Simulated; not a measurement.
# Kohn anomalies in ZnNi (Pm-3m), part 2 of 2

Does ZnNi (Pm-3m) have a Kohn anomaly or a soft branch that a wide smearing hides? The first relaxation steps of the session are not shown, so no cell shown is the starting entry, unless a step says so.

DFT PBEsol, scalar-relativistic, plane waves, PAW; PAW set soft_1.

So far. Step 2 (Relaxation): The largest force is now zero by symmetry and the largest stress component 0.034 GPa, small enough for phonons. Step 4 (Phonons along a line: Fermi–Dirac smearing of 0.25 eV): Against step 3 (now smearing width 0.25 eV), the free energy moves by -43.4 meV an atom. The relaxed cell has a = 2.841 Å (conventional setting).

## 5. Phonons along a line: Fermi–Dirac smearing of 0.04 eV

The smearing blurs the Fermi surface that screens the phonons; a Fermi–Dirac width is an electronic temperature.

Contents of input.yaml:

```yaml
crystal:
  lattice:
    - [2.8411582147, 0.0, 0.0]
    - [0.0, 2.8411582147, 0.0]
    - [0.0, 0.0, 2.8411582147]
  atoms:
    - { symbol: Zn, position: [0.5, 0.5, 0.5] }
    - { symbol: Ni, position: [0.0, 0.0, 0.0] }
kpoints:
  mp_grid: { grid: [20, 20, 20] }
hamiltonian:
  xc: pbesol
  pseudopotentials: { kind: paw, paw: { folder: soft_1 }, xc_functional: pbe }
scf:
  occupations: { method: fermi_dirac, width: 0.04 }
output:
  eigenvalues: true
phonons:
  method: dfpt
  qpoints: [[0, 0, 0], [0.0, 0.25, 0.0], [0.0, 0.5, 0.0]]
```

Narrower smearing comes nearer the zero-temperature value but asks more of the mesh.

Started as:

```
dft run input.yaml --threads 4 --pin off --max-ram 12288MiB --backend cpu --events-out ev --progress --plain --runs-dir out
```

Numbers of over 12 decimals in the logs are rounded to 6 here.

The program printed:

```text
[...]
Crystal: 2 atoms, lattice volume = 22.934 Å³
Basis set: ecut = 420 eV, 461 PW (Γ), exchange–correlation on 40×40×40 points (8 copies of the dense FFT grid, shifted against one another)
Bands: 19, of which v1, the nominal top of the filled ones, is band 15 counted from 1 (14 counted from 0)
Symmetry: 48 space group operations
k-points: 286 of 8000
[...]
SCF iter   1: F=—  HF=-9086.946323 eV  |F-HF|=—  |Δ(HF+E_count)|=         —  Δρ=1.20e-1  dr2=3.11e0  ethr=3.10e-3  ⟨swp⟩=5.7  Hψ=27846  notcnv=0
[...]
SCF iter  10: F=-9086.408652 eV  HF=-9086.408652 eV  |F-HF|=0.00e0  |Δ(HF+E_count)|=  4.18e-11  Δρ=6.23e-8  dr2=4.99e-13  ethr=1.00e-12  ⟨swp⟩=5.0  Hψ=27250  notcnv=0
SCF 1 converged in 10 iterations: F = -9086.408652 eV  dr2 = 4.99e-13
[...]
SCF converged after 10 iterations
Free energy (F): -9086.408652 eV
[...]
Internal energy: -9086.401715 eV  (E = F + TS)
E sigma→0 (E₀):  -9086.405184 eV
Entropy (-TS):   -0.006937 eV (-3.469 meV/atom)
Fermi energy:    15.742695 eV
[...]
--- Band table (eV; the first three rows and the last of 286) ---
  k-point 0: bands = [... 11 lower, 13.4524, 14.7836, 14.7836, 14.7836, 23.0765, 23.0765, 23.0765, 28.6838]
  k-point 1: bands = [... 11 lower, 13.4559, 14.7582, 14.7582, 14.7811, 22.6342, 23.1600, 23.1600, 28.7025]
  k-point 2: bands = [... 11 lower, 13.4629, 14.6864, 14.6864, 14.7741, 21.6011, 23.4061, 23.4061, 28.7591]
  k-point 285: bands = [... 11 lower, 12.3025, 15.1334, 15.1334, 20.7963, 21.2374, 21.2374, 21.2374, 21.8625]
[...]
ASR residual: 6.682e-5 → 0.000e0 eV/Å²; symmetrization residual: 8.420e-7 eV/Å²
  ASR residual per site (eV/Å²): 7.48e-6 6.68e-5
  Γ frequencies (cm⁻¹): 0.00 0.00 0.00 251.89 251.89 251.89
[...]
--- Phonons (arbitrary-q DFPT): 3 explicit q-points ---
[...]
```

Elapsed: 2.7 min, on 4 threads of Arm Neoverse V1, shared host; peak memory 3.2 GiB.

Each wavevector solved by linear response. Table of frequency by |q| along the line:

```
|q| along the line (Å⁻¹)  mode 1 = mode 2 (cm⁻¹)  mode 3 (cm⁻¹)  mode 4 (cm⁻¹)  mode 5 (cm⁻¹)  mode 6 (cm⁻¹)
                   0.000                       0              0            252            252            252
                   0.553                     104            124            234            234            242
                   1.106                     179            190            190            202            215
```

Against step 3 (now smearing width 0.04 eV), the free energy moves by +8.0 meV an atom.

## 6. Phonons along a line: Methfessel–Paxton smearing of 0.2 eV

Each wavevector is solved by itself, so no interpolation smooths a dip of the branch.

input.yaml, as its differences from that of step 5:

```diff
@@ -14,3 +14,3 @@
 scf:
-  occupations: { method: fermi_dirac, width: 0.04 }
+  occupations: { method: methfessel_paxton, width: 0.2 }
 output:
```

The program printed:

```text
[...]
Crystal: 2 atoms, lattice volume = 22.934 Å³
Basis set: ecut = 420 eV, 461 PW (Γ), exchange–correlation on 40×40×40 points (8 copies of the dense FFT grid, shifted against one another)
Bands: 19, of which v1, the nominal top of the filled ones, is band 15 counted from 1 (14 counted from 0)
Symmetry: 48 space group operations
k-points: 286 of 8000
[...]
SCF iter   1: F=—  HF=-9086.944098 eV  |F-HF|=—  |Δ(HF+E_count)|=         —  Δρ=1.20e-1  dr2=3.13e0  ethr=3.10e-3  ⟨swp⟩=5.0  Hψ=26994  notcnv=0
[...]
SCF iter  10: F=-9086.406155 eV  HF=-9086.406155 eV  |F-HF|=0.00e0  |Δ(HF+E_count)|=  5.28e-11  S|Δr|=    0.00e0  Δρ=7.11e-8  dr2=7.07e-13  ethr=1.00e-12  ⟨swp⟩=5.6  Hψ=28943  notcnv=0
SCF 1 converged in 10 iterations: F = -9086.406155 eV  dr2 = 7.07e-13
[...]
SCF converged after 10 iterations
Stability not checked: this state was not tested for a lower state beside it, because cold or Methfessel-Paxton smearing, or corrected tetrahedra, fill the levels in a way that the test cannot read (fill_not_monotonic; see scf.lower_state_search)
Free energy (F): -9086.406155 eV
[...]
Internal energy: -9086.402784 eV  (E = F + TS)
E sigma→0 (E₀):  -9086.405312 eV
Entropy (-TS):   -0.003370 eV (-1.685 meV/atom)
Fermi energy:    15.745995 eV
[...]
--- Band table (eV; the first three rows and the last of 286) ---
  k-point 0: bands = [... 11 lower, 13.4516, 14.7829, 14.7829, 14.7829, 23.0766, 23.0766, 23.0766, 28.6836]
  k-point 1: bands = [... 11 lower, 13.4550, 14.7576, 14.7576, 14.7805, 22.6342, 23.1601, 23.1601, 28.7024]
  k-point 2: bands = [... 11 lower, 13.4621, 14.6858, 14.6858, 14.7734, 21.6011, 23.4062, 23.4062, 28.7590]
  k-point 285: bands = [... 11 lower, 12.3021, 15.1323, 15.1323, 20.7966, 21.2375, 21.2375, 21.2375, 21.8623]
[...]
ASR residual: 2.607e-5 → 0.000e0 eV/Å²; symmetrization residual: 9.595e-7 eV/Å²
  ASR residual per site (eV/Å²): 2.61e-5 1.20e-6
  Γ frequencies (cm⁻¹): 0.00 0.00 0.00 251.82 251.82 251.82
[...]
--- Phonons (arbitrary-q DFPT): 3 explicit q-points ---
[...]
```

It took 2.7 min on 4 threads; peak memory 3.2 GiB.

Each wavevector solved by linear response. Table of frequency by |q| along the line:

```csv
|q| along the line (Å⁻¹),mode 1 = mode 2 (cm⁻¹),mode 3 (cm⁻¹),mode 4 (cm⁻¹),mode 5 (cm⁻¹),mode 6 (cm⁻¹)
0.000,0,0,252,252,252
0.553,104,124,234,234,242
1.106,179,190,190,202,216
```

Against step 3 (now occupations Methfessel-Paxton and smearing width 0.2 eV), the free energy moves by +9.3 meV an atom.

## 7. The lowest branch at each setting

Lowest frequency against |q| along the line:

```
|q| along the line (Å⁻¹)  fermi dirac 0.1 eV, k 20x20x20 (cm⁻¹)  fermi dirac 0.25 eV, k 20x20x20 (cm⁻¹)  fermi dirac 0.04 eV, k 20x20x20 (cm⁻¹)  methfessel paxton 0.2 eV, k 20x20x20 (cm⁻¹)
                   0.000                                      0                                       0                                       0                                            0
                   0.553                                    104                                     104                                     104                                          104
                   1.106                                    179                                     179                                     179                                          179
```

## 8. Summary of results

| Item | Value |
| --- | --- |
| phonon run of the rows without a label of their own | PBEsol, k 20×20×20 |
| lowest branch at the last solved point, Fermi–Dirac 0.1 eV | 179 cm⁻¹ at \|q\| = 1.11 Å⁻¹ |
| lowest branch at the last solved point, Fermi–Dirac 0.25 eV | 179 cm⁻¹ at \|q\| = 1.11 Å⁻¹ |
| lowest branch at the last solved point, Fermi–Dirac 0.04 eV | 179 cm⁻¹ at \|q\| = 1.11 Å⁻¹ |
| lowest branch at the last solved point, Methfessel–Paxton 0.2 eV | 179 cm⁻¹ at \|q\| = 1.11 Å⁻¹ |

What this shows: No branch softens by more than 4 % of the top frequency as the smearing narrows, so no anomaly that hangs on the smearing shows at these points. The line holds 3 wavevectors, so a narrow dip between them would be missed. Between Fermi–Dirac 0.25 eV and Fermi–Dirac 0.04 eV the largest change, with modes counted by rank of frequency, is in mode 5 at |q| = 1.11 Å⁻¹, from 201 to 202 cm⁻¹; the branches hardly feel the smearing. Where branches cross, a count by rank can hide a softening. At the narrowest width the k mesh may not resolve the Fermi surface, so part of the change can be mesh noise. The PAW files were made for PBE; under other functionals the run regenerates their frozen core.

[Logs are printed without paths, hosts, clocks, repeated set-up lines and the standing remarks that a program may print on its own settings, such as how far it seeks lower states.]

[Hosts, paths, dates, database ids (printed as entryN), source tags and the programs' standing remarks are cut or masked in the printed files.]
